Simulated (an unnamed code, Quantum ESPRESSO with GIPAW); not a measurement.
# Working through the 43Ca shielding tensor of Ca3SiO5

A GIPAW calculation (PBEsol, plane-wave PAW, Quantum ESPRESSO with GIPAW in a patched development version; no macroscopic shape term) gives this shielding tensor, in ppm and Cartesian axes, for one Ca site of Ca3SiO5 (atom 1; CaO6; site symmetry m):

```
   1009.76        0.00        0.00
      0.00     1023.75       16.78
      0.00       25.57      995.72
```

The cell is the P6_3mc form of a database entry, atoms relaxed, static and at 0 K.

Shifts follow from reference lines fitted to measured solids with this functional and these files. 43Ca: δ = (1116 − σ) / 1.218, zero at aqueous Ca2+, fitted to 5 measured values, from CaCl2, CaCrO4, Ca(OH)2, CaSO4·2H2O and CaO, with a scatter of 6.0 ppm r.m.s., with σ taken with the shape term of a sphere (6.6 ppm here). Kinds of site that fitted badly were split off after the misses were seen, so the scatter is that of the points kept.

**Task.** Find the isotropic shielding, the principal values, span and skew, and the reduced anisotropy and asymmetry, and turn them into shifts.

1. The isotropic value is a third of the trace: (1009.76 + 1023.75 + 995.72) / 3 = 1009.7 ppm.

2. Line positions depend to first order on the symmetric part alone, (σ + σᵀ)/2. The antisymmetric part, at most 4.4 ppm here, drops out. Less the isotropic value, the symmetric part is

```
      0.02        0.00        0.00
      0.00       14.01       21.18
      0.00       21.18      -14.02
```

3. For this traceless matrix D, let p = tr(D²)/6 = 214.9 and q = det(D)/2 = -5.373. With φ = arccos(q / p^(3/2)) / 3 = 30.03°, the eigenvalues are 2√p cos(φ + 120°·m): 25.4, 0.0 and -25.4. So σ11 = 984.3, σ22 = 1009.8 and σ33 = 1035.1 ppm.

4. Span Ω = σ33 − σ11 = 50.8 ppm. Skew κ = 3(σ_iso − σ22)/Ω = 0.00.

5. In the Haeberlen order, zz is the value farthest from σ_iso (984.3), yy the nearest (1009.8). The reduced anisotropy is σ_zz − σ_iso = -25.4 ppm and η = (σ_yy − σ_xx)/(σ_zz − σ_iso) = 1.00.

6. On the shift scale δ = (1116 − σ − 6.6) / 1.218: δ_iso = 81.9 ppm, δ11 = 102.7, δ22 = 81.9, δ33 = 61.0 ppm. From the shielding alone, a static powder pattern of a rigid site has its edges at δ11 and δ33 and its peak at δ22; the quadrupolar coupling of this nucleus reshapes it and can swamp it. The line's scatter, 6.0 ppm, is the least error to expect on δ_iso. The slope was fitted to isotropic values, so its use on principal values is an assumption. The sphere's term is a rough estimate taken as isotropic; its anisotropy can move the principal values by a few ppm, most in hexagonal and trigonal cells, where this build's susceptibility is unreliable.

Measured cost of this study's runs, whether or not they are used above (PBEsol, Ca3SiO5, 18 atoms, k-mesh 4×4×4, cutoff 55 Ry), all on 4 MPI ranks of Arm Neoverse V1, shared host:

| program | run | wall time |
| --- | --- | --- |
| Quantum ESPRESSO's pw.x | SCF | 8.4 min |
| Quantum ESPRESSO's gipaw.x | NMR shieldings | 57 min |

Each time is that of one step. Some steps read the files of earlier runs, which need not all be listed here.

[Banner, clock, file and message-heading lines were taken out of the pw.x and gipaw.x logs.]

[Logs are printed without paths, hosts, clocks, repeated set-up lines and the standing remarks that a program may print on its own settings, such as how far it seeks lower states.]

[Hosts, paths, dates, database ids (printed as entryN), source tags and the programs' standing remarks are cut or masked in the printed files.]

[This study's Quantum ESPRESSO runs used a patched development version (8.0dev).]
